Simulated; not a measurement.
# ThSi2 (P6/mmm): ballistic conductance

Aim: how many channels does ThSi2 (P6/mmm) offer at the Fermi level, and how does that depend on direction?

Method: plane-wave DFT, PBEsol, PAW files; ballistic transport by layer matching (Landauer), zero bias.

## (1) Starting point

The structure is hexagonal, space group P6/mmm (No. 191). The conventional cell has a = 4.102 Å, b = 4.102 Å, c = 4.197 Å, α = 90.00°, β = 90.00°, γ = 120.00°. Th has 12 Si at 3.16 Å nearest. Nearest to Si lie 3 Si at 2.37 Å and 6 Th at 3.16 Å. Farther neighbours are not listed.

## (2) The bulk crystal

A single point of the primitive cell comes first: the pressure and the density of states show where the cell and the Fermi level stand.

Input file input.yaml:

```yaml
crystal:
  lattice:
    - [4.1024896024, 0.0, 0.0]
    - [-2.0512448012, 3.5528602144, 0.0]
    - [0.0, 0.0, 4.19693016]
  atoms:
    - { symbol: Th, position: [0.0, 0.0, 0.0] }
    - { symbol: Si, position: [0.6666666667, 0.3333333333, 0.5] }
    - { symbol: Si, position: [0.3333333333, 0.6666666667, 0.5] }
hamiltonian:
  xc: pbesol
scf:
  occupations: { method: fermi_dirac, width: 0.05 }
kpoints:
  mp_grid: { grid: [12, 12, 10] }
output:
  dos: { projected: false, e_range: [-8, 6], de: 0.05 }
  forces: true
  stress: true
  write_potential: true
  write_density: true
  volumetric_format: npy
  elf: true
```

Run with:

```
> dft run input.yaml --threads 8 --pin off --max-ram 15360MiB --backend cpu --events-out ev --progress --plain --runs-dir out
```

Numbers of over 12 decimals in the logs are rounded to 6 here.

The log of the run:

```text
Engine: dft, aarch64-unknown-linux-gnu
Pseudopotentials: kind: paw
Pseudopotential: Th, paw, valence charge 12, recommended cutoff 420 eV (normal), Th.paw
Pseudopotential: Si, paw, valence charge 4, recommended cutoff 420 eV (normal), Si.paw
Functional definition: PBEsol
  exchange = pbesol_x
  correlation = pbesol_c
Crystal: 3 atoms, lattice volume = 61.173 Å³
Basis set: ecut = 420 eV, 1191 PW (Γ), exchange–correlation on 60×60×60 points (8 copies of the dense FFT grid, shifted against one another)
Bands: 14, of which v1, the nominal top of the filled ones, is band 10 counted from 1 (9 counted from 0)
Symmetry: 24 space group operations
Space group: P6/mmm (ITA 191), of the structure as read, at distance tolerance 3.9e-5 Å
k-points: 114 of 1440
Non-local potential: Th, projectors of the file, l = 0: 3, l = 1: 2, l = 2: 2, l = 3: 3
Non-local potential: Si, projectors of the file, l = 0: 2, l = 1: 2, l = 2: 2
PAW form: soft (Blöchl's): semilocal exchange-correlation on the pseudo side does not see the compensation charge
PAW frozen core: Th, regenerated for the run's functional, and the local potential with it (the file was generated under x = pbe(κ = 0.804, μ = 0.219515), c = pbe(β = 0.066725))
PAW frozen core: Si, regenerated for the run's functional, and the local potential with it (the file was generated under x = pbe(κ = 0.804, μ = 0.219515), c = pbe(β = 0.066725))
PAW one-centre angular grid: Th, 590 points (default); XC on 64 Gauss nodes
PAW one-centre angular grid: Si, 110 points (default); XC on 64 Gauss nodes
Initial density: superposition of atomic densities (neutral atoms: chi_scale 0, normalization atom), corrected by the library's trained network
Initial wavefunctions: pseudopotential atomic-orbital guess
Functional: x = pbesol(κ = 0.804, μ = 0.123457), c = pbesol(β = 0.046)
SCF iter   1: F=—  HF=-14301.149195 eV  |F-HF|=—  |Δ(HF+E_count)|=         —  Δρ=3.84e-3  dr2=1.28e-2  ethr=1.77e-3  ⟨swp⟩=5.1  Hψ=20194  notcnv=0  defer=4
automatic band count: the SCF goes on with 18 bands, as 14 were too few: the levels above may hold too much charge
preconditioner: auto → none  [metal: Δε(μ)=0.004 eV  Ē_g=10.960 eV  σ=0.050 eV  W_gap=0.02  n_scr=8 (ndim 8)  ℏωp=20.1 eV  f_vac=0.000  D(μ)=1.71/eV (n_scr^D=8)  sad-step TF]
SCF iter   2: F=—  HF=-14301.146600 eV  |F-HF|=—  |Δ(HF+E_count)|=   2.59e-3  Δρ=2.24e-3  dr2=4.42e-3  ethr=6.41e-5  ⟨swp⟩=1.2  Hψ=2989  notcnv=0  defer=27
SCF iter   3: F=—  HF=-14301.146246 eV  |F-HF|=—  |Δ(HF+E_count)|=   3.54e-4  Δρ=1.35e-3  dr2=3.55e-3  ethr=2.21e-5  ⟨swp⟩=2.0  Hψ=3574  notcnv=0  defer=27
SCF iter   4: F=—  HF=-14301.145311 eV  |F-HF|=—  |Δ(HF+E_count)|=   9.35e-4  Δρ=1.93e-4  dr2=2.72e-5  ethr=1.77e-5  ⟨swp⟩=2.2  Hψ=3223  notcnv=0  defer=27
SCF iter   5: F=—  HF=-14301.145290 eV  |F-HF|=—  |Δ(HF+E_count)|=   2.15e-5  Δρ=7.21e-5  dr2=6.61e-6  ethr=1.36e-7  ⟨swp⟩=2.2  Hψ=3050  notcnv=0  defer=29
SCF iter   6: F=—  HF=-14301.145288 eV  |F-HF|=—  |Δ(HF+E_count)|=   1.60e-6  Δρ=3.26e-5  dr2=1.13e-6  ethr=3.30e-8  ⟨swp⟩=2.5  Hψ=2566  notcnv=0  defer=29
SCF iter   7: F=—  HF=-14301.145288 eV  |F-HF|=—  |Δ(HF+E_count)|=   2.49e-7  Δρ=1.40e-5  dr2=1.78e-7  ethr=5.65e-9  ⟨swp⟩=2.7  Hψ=2811  notcnv=0  defer=29
SCF iter   8: F=-14301.145288 eV  HF=-14301.145288 eV  |F-HF|=3.86e-10  |Δ(HF+E_count)|=   4.40e-8  Δρ=9.56e-7  dr2=5.90e-10  ethr=5.00e-10  ⟨swp⟩=12.3  Hψ=13575  notcnv=0
SCF 1 converged in 8 iterations: F = -14301.145288 eV  dr2 = 5.90e-10
  greatest PAW one-centre occupation: 0.978 electrons in one spin orbital (limit 2), on the Th atom at site 0 (counted from 0), in its partial waves of l = 0
SCF converged after 8 iterations
Free energy (F): -14301.145288 eV
Harris-Foulkes:  -14301.145288 eV  (|F-HF|=3.86e-10)
Internal energy: -14301.131455 eV  (E = F + TS)
E sigma→0 (E₀):  -14301.138371 eV
Entropy (-TS):   -0.013833 eV (-4.611 meV/atom)
Fermi energy:    13.153689 eV
--- Per-component energies (eV) ---
  E_band       = 25.131805
  E_kinetic    = 309.813122
  E_local      = -358.903090  (includes V_loc(G=0)·N_el)
  E_nonlocal   = 211.879899
  E_hartree    = 94.945260
  E_xc         = -497.740051
  E_vxc        = -274.671170  (∫ρ·V_xc dr)
  E_paw        = -12872.099619  (= ΣΔE_a)
  E_vpaw       = -52.877787  (= ΣTr[D̂ρ^β])
  E_aug_tail   = 0.000012  (compensation charges beyond the density's cutoff)
  E_ewald      = -1189.227438
  E_core_change = 0.200450  (= ΣΔE_core)
  E_smearing   = -0.013833  (= −TS)
  E_closure    = 0.000000  (closes the sum)
  Σ components = -14301.145288   (vs F -14301.145288, Δ=0.00e0)
--- Forces (eV/Å), atoms counted from 1 ---
  atom   1  Th    -0.00000000    -0.00000000     0.00000000
  atom   2  Si    -0.00000000    -0.00000000    -0.00000000
  atom   3  Si    -0.00000000     0.00000000     0.00000000
  max |Σ_I F_I| component: 1.11e-16 eV/Å
--- Stress (GPa, compression-positive) ---
       -2.099266       0.000000      -0.000000
        0.000000      -2.099266      -0.000000
       -0.000000      -0.000000      -4.020983
  P = ⅓ Tr σ = -2.7398 GPa (-27.398 kbar)
--- Band table (eV; the first three rows and the last of 114) ---
  k-point 0: bands = [... 6 lower, 9.6683, 10.9659, 11.0119, 11.2930, 13.4450, 13.4450, 14.8385, 14.8385, ... 4 higher]
  k-point 1: bands = [... 6 lower, 9.7139, 10.1346, 11.3632, 11.7236, 13.2158, 13.2158, 14.7087, 14.7087, ... 4 higher]
  k-point 2: bands = [... 6 lower, 9.8427, 9.8427, 11.5719, 12.4547, 12.7270, 12.7270, 14.3510, 14.3510, ... 4 higher]
  k-point 113: bands = [... 6 lower, 9.1392, 10.8392, 10.8392, 13.8874, 14.4622, 14.4622, 15.0726, 15.3817, ... 4 higher]
```

The job ended after 3.7 s (8 threads of Arm Neoverse N1, shared host; peak memory 0.48 GiB).

In the SCF lines HF is the Harris–Foulkes energy and dr2 the Hartree energy of the density residual, in eV; the loop may stop once dr2 is under the threshold and the program's other checks hold. Hψ counts applications of the Hamiltonian.

This step gave:

```
free energy             : -14301.1453 eV
energy at zero smearing : -14301.1384 eV
Fermi energy            : 13.15 eV
pressure                : -2.740 GPa
```

The density of states has structure finer than the step of the table below, so its rows give means over 0.5 eV, whole bins alone (the curve runs from -8 to 1.35 eV). Peaks (eV: height): -4.45: 2.91, -3.50: 1.63, -2.85: 3.08, -2.30: 3.61, -1.20: 1.03, -0.55: 3.21, 0.30: 2.51.

Cut short of the highest computed levels, where the bands run out. Table of density of states by energy, zero at the Fermi level; means over each step:

```tsv
energy (eV)	density of states (states/eV a cell)
-7.5	0.793
-7.0	0.560
-6.5	0.422
-6.0	0.360
-5.5	0.569
-5.0	0.700
-4.5	2.11
-4.0	1.27
-3.5	1.33
-3.0	1.98
-2.5	1.82
-2.0	2.01
-1.5	0.878
-1.0	1.08
-0.5	2.38
0.0	1.48
0.5	2.21
1.0	2.51
```

ELF in the ab plane at fractional z = 0.500, with atoms of Si within 0.2 Å of it. It is the smooth field of the valence electrons, not physical close to the nuclei.

Ten even steps from '_' (0.24) to '@' (0.77), each cell a mean:
```
____::==##%%@@@@%%##==::____
..::==**##****####**==::..__
--++**++::....--****==--::::
**##**::....__==####++++==++
%%%%++__....--##%%%%##**####
@@@@++..__--%%@@@@%%****##@@
@@@@**==++%%@@@@%%==..::##@@
%%%%######%%@@%%--..__..##@@
**++++++**####==__::__::####
==------++##**::____::++##++
......::++****++==++****==--
____..::++##%%@@%%%%##++::..
____..--++%%@@@@@@%%++--..__
```
Columns run along a (4.1 Å), rows up along b (4.1 Å). Atoms in or near the plane, at fractional coordinates: Si at (0.67, 0.33), Si at (0.33, 0.67).

Electrostatic potential energy in the ab plane at fractional z = 0.500, with atoms of Si within 0.2 Å of it. With pseudopotentials it is smooth inside the atoms' cores, unlike the true potential.

Ten even steps from '0' (-52 eV) to '9' (15 eV), each cell a mean:
```
99999888899999
99987556899999
99863124799999
99630014899999
98410036899899
87421368876678
88655788642368
98888986200268
99999974000379
99999963103689
99999874347899
99999987789999
99999988899999
```
Columns run along a (4.1 Å; values clipped at the 3rd and 97th percentile), rows up along b (4.1 Å). Atoms in or near the plane, at fractional coordinates: Si at (0.67, 0.33), Si at (0.33, 0.67).

Valence density in the ab plane at fractional z = 0.500, with atoms of Si within 0.2 Å of it. It is the smooth field of the valence electrons, not physical close to the nuclei.

Ten even steps from '_' (0.08 e/Å³) to '@' (0.47 e/Å³), each cell a mean:
```
....::--**%%@@@@##++--....__
..::--++##%%%%%%##++::......
::--++##**==++####++--::::::
==**##++..__--####++==------
##%%%%--__..**%%##**++++++**
@@@@%%==--**@@@@@@%%####%%%%
@@@@%%####%%@@@@@@##++**@@@@
####****####%%@@**::..==@@@@
++======++**%%##::__..**%%**
::::::::==++##**::::++##**==
......::--++##%%######++--::
......::--++%%@@@@%%++--::..
__....::==**%%@@%%**==::....
```
Columns run along a (4.1 Å), rows up along b (4.1 Å). Atoms in or near the plane, at fractional coordinates: Si at (0.67, 0.33), Si at (0.33, 0.67).

The pressure of -2.7 GPa shows that this functional would shrink the cell, by an amount that the stiffness sets; the lattice is kept as given.

## (3) Current along the normal of (001)

The cell is set up so that its first two vectors span the (001) plane. A perfect crystal passes every channel, so the count of right-moving states at the Fermi level is the result. The mesh across the current, 20×20, is finer than the density's, because channels open and close sharply across the zone. Energies from -0.27 to 0.27 eV in steps of 0.036 eV cover the slope of the Fermi function at 300 K, so the program can form a conductance.

input.yaml, the sections that differ from step 2:

```yaml
kpoints:
  mp_grid: { grid: [11, 11, 10] }
output:
  transmission:
    leads: [[0, 0]]
    kmesh: [20, 20]
    e_range: [-0.27, 0.27]
    de: 0.036
# crystal, hamiltonian, scf: as in step 2
```

The log of the run:

```text
[...]
Crystal: 3 atoms, lattice volume = 61.173 Å³
Basis set: ecut = 420 eV, 1191 PW (Γ)
Bands: 14, of which v1, the nominal top of the filled ones, is band 10 counted from 1 (9 counted from 0)
Symmetry: 24 space group operations
[...]
k-points: 96 of 1210
[...]
SCF iter   1: F=—  HF=-14301.146977 eV  |F-HF|=—  |Δ(HF+E_count)|=         —  Δρ=3.85e-3  dr2=1.32e-2  ethr=1.77e-3  ⟨swp⟩=5.2  Hψ=17057  notcnv=0  defer=3
[...]
SCF iter   8: F=-14301.143118 eV  HF=-14301.143118 eV  |F-HF|=3.55e-10  |Δ(HF+E_count)|=   3.81e-8  Δρ=9.10e-7  dr2=5.41e-10  ethr=5.00e-10  ⟨swp⟩=5.7  Hψ=5445  notcnv=0
SCF 1 converged in 8 iterations: F = -14301.143118 eV  dr2 = 5.41e-10
[...]
transmission: 35 of 308 steps passed
transmission: 63 of 308 steps passed
[...]
transmission: 308 of 308 steps passed
SCF converged after 8 iterations
Free energy (F): -14301.143118 eV
[...]
Internal energy: -14301.129626 eV  (E = F + TS)
E sigma→0 (E₀):  -14301.136372 eV
Entropy (-TS):   -0.013492 eV (-4.497 meV/atom)
Fermi energy:    13.155793 eV
[...]
--- Band table (eV; the first three rows and the last of 96) ---
  k-point 0: bands = [... 6 lower, 9.6658, 10.9681, 11.0113, 11.2923, 13.4425, 13.4425, 14.8406, 14.8406, ... 4 higher]
  k-point 1: bands = [... 6 lower, 9.7114, 10.1356, 11.3625, 11.7240, 13.2131, 13.2131, 14.7108, 14.7108, ... 4 higher]
  k-point 2: bands = [... 6 lower, 9.8399, 9.8399, 11.5711, 12.4548, 12.7240, 12.7240, 14.3532, 14.3532, ... 4 higher]
  k-point 95: bands = [... 6 lower, 9.1080, 10.6148, 10.9609, 14.0109, 14.0932, 14.7201, 15.1258, 15.3468, ... 4 higher]
--- Transmission ---
  basis      : 121 plane waves across, 7 finite elements along
  points     : 44, standing for a mesh of 20 x 20
  filling    : by the input's occupations and mesh, since the crystals that have channels conduct as metals do. If one of these is a semiconductor, that mesh has misplaced its level
  energies   : 16 from -0.270000 to 0.270000 eV about the Fermi level, 0.036000 eV apart; the leads are filled to 0.000000 eV, and channels, transmission and decay are at 0.018000 eV
  crystal 0  : Th1Si2, at the sites [0, 0], period 4.1969 Å: whole cells are its period
    offset         : up to 0.0000 Å between an atom of the period and one for which it stands
    filled         : 0.2 meV under the level at which it is neutral
    channels       : 8.475000e-1 a spin
    conductance    : 4.6901e14 S/m² at 300 K; may be off by some 0.0 % by where its bands' edges are placed, 14.8 % from the k-mesh, 0.0 % from the distance to neutral
    slowest decay  : 0.0161 /Å at (0.3000, 0.0000)
```

Elapsed: 90 s, on 8 threads; peak memory 0.6 GiB; 6.2 min of CPU time.

Numbers from this step:

| Quantity | Value |
| --- | --- |
| free energy | -14301.1431 eV |
| energy at zero smearing | -14301.1364 eV |
| Fermi energy | 13.16 eV |
| cell area | 14.58 Å² |
| ballistic conductance of the lead | 4.69e14 S/m² |
| estimated errors of the lead's conductance | 0, 14.8, 0 % (band edges, k-mesh, distance from neutral) |
| lead conductance per cell | 0.8823 G₀ |

Per spin. The open channels, zone mean, lead by energy, zero at the Fermi level:

```tsv
energy (eV)	open channels, zone mean, lead
-0.270	0.983
-0.234	0.983
-0.198	0.938
-0.162	1.01
-0.126	0.998
-0.090	0.892
-0.054	0.802
-0.018	0.848
0.018	0.848
0.054	0.998
0.090	1.03
0.126	1.06
0.162	1.15
0.198	1.24
0.234	1.27
0.270	1.32
```

Open channels over k1 and k2. At -0.0180 eV from the Fermi level (the log's summary may quote the solved energy on the other side of it).

Values, 12 rows by 16 columns, each cell a mean:
```
0.00 0.00 0.00 0.00 1.76 1.60 0.16 0.00 0.00 0.00 0.60 1.00 1.68 1.60 1.00 0.52
0.80 0.00 0.00 0.00 0.88 1.20 0.84 0.12 0.00 0.00 0.48 1.12 1.24 1.24 1.12 1.20
1.84 0.96 0.60 0.12 0.00 0.80 1.52 0.24 0.00 0.24 0.60 1.72 2.00 1.60 1.24 1.88
1.52 1.60 1.48 0.84 0.96 1.36 1.36 1.12 1.36 0.56 1.16 2.04 1.52 1.12 1.00 1.00
0.16 0.08 0.56 0.48 1.60 1.36 1.00 1.48 1.48 1.32 1.80 0.52 0.64 0.08 0.20 0.20
0.00 0.00 0.00 0.00 0.32 1.36 1.00 3.40 3.28 2.08 1.00 1.16 0.00 0.00 0.00 0.00
0.00 0.00 0.00 0.00 0.32 0.56 1.40 1.08 2.80 2.08 1.00 1.32 0.64 0.16 0.16 0.00
0.96 0.80 0.80 0.48 1.20 1.44 1.68 0.96 1.16 1.08 1.08 1.32 1.52 1.12 1.12 0.56
1.92 1.36 1.00 1.80 2.08 1.84 0.76 0.12 0.72 1.04 1.76 0.96 0.00 0.40 1.48 1.96
1.60 1.60 1.24 1.48 1.60 1.12 0.16 0.00 0.00 0.16 1.12 0.64 0.32 0.00 0.00 0.00
0.32 0.88 1.00 1.64 1.16 1.00 0.40 0.00 0.00 0.08 0.56 2.08 0.96 0.00 0.00 0.00
0.00 0.16 0.76 1.80 1.92 1.36 0.40 0.00 0.00 0.00 0.36 1.72 1.84 0.96 0.24 0.00
```
Columns: k1 (b1) from -0.5 to 0.45; rows upwards: k2 (b2) from -0.5 to 0.45.

K parallel (0, 0); listed up to 1.5 Å⁻¹. The Im kz of the slowest decaying states by energy, zero at the Fermi level:

```tsv
energy (eV)	decay 1 (Å⁻¹)	decay 2 (Å⁻¹)	decay 3 (Å⁻¹)
-0.270	0.0701	0.232	0.365
-0.234	0.0734	0.224	0.364
-0.198	0.0756	0.215	0.363
-0.162	0.0769	0.206	0.363
-0.126	0.0772	0.196	0.362
-0.090	0.0767	0.185	0.361
-0.054	0.0754	0.173	0.361
-0.018	0.0731	0.160	0.360
0.018	0.0698	0.146	0.359
0.054	0.0655	0.130	0.359
0.090	0.0599	0.111	0.358
0.126	0.0526	0.0871	0.357
0.162	0.0428	0.0529	0.356
0.198	0.0279	0.356	-
0.234	0.355	-	-
0.270	0.354	-	-
```

The program's largest error estimate for it is 15 %, from the k-mesh.

By hand: G/A = G0 N/A = 7.748×10⁻⁵ S × 0.8823 / 14.58×10⁻²⁰ m² = 0.469×10¹⁵ S/m², with N the thermal mean of the channels per spin.

(Part 1 of 2 ends here.)

[Logs are printed without paths, hosts, clocks, repeated set-up lines and the standing remarks that a program may print on its own settings, such as how far it seeks lower states.]

[Hosts, paths, dates, database ids (printed as entryN), source tags and the programs' standing remarks are cut or masked in the printed files.]
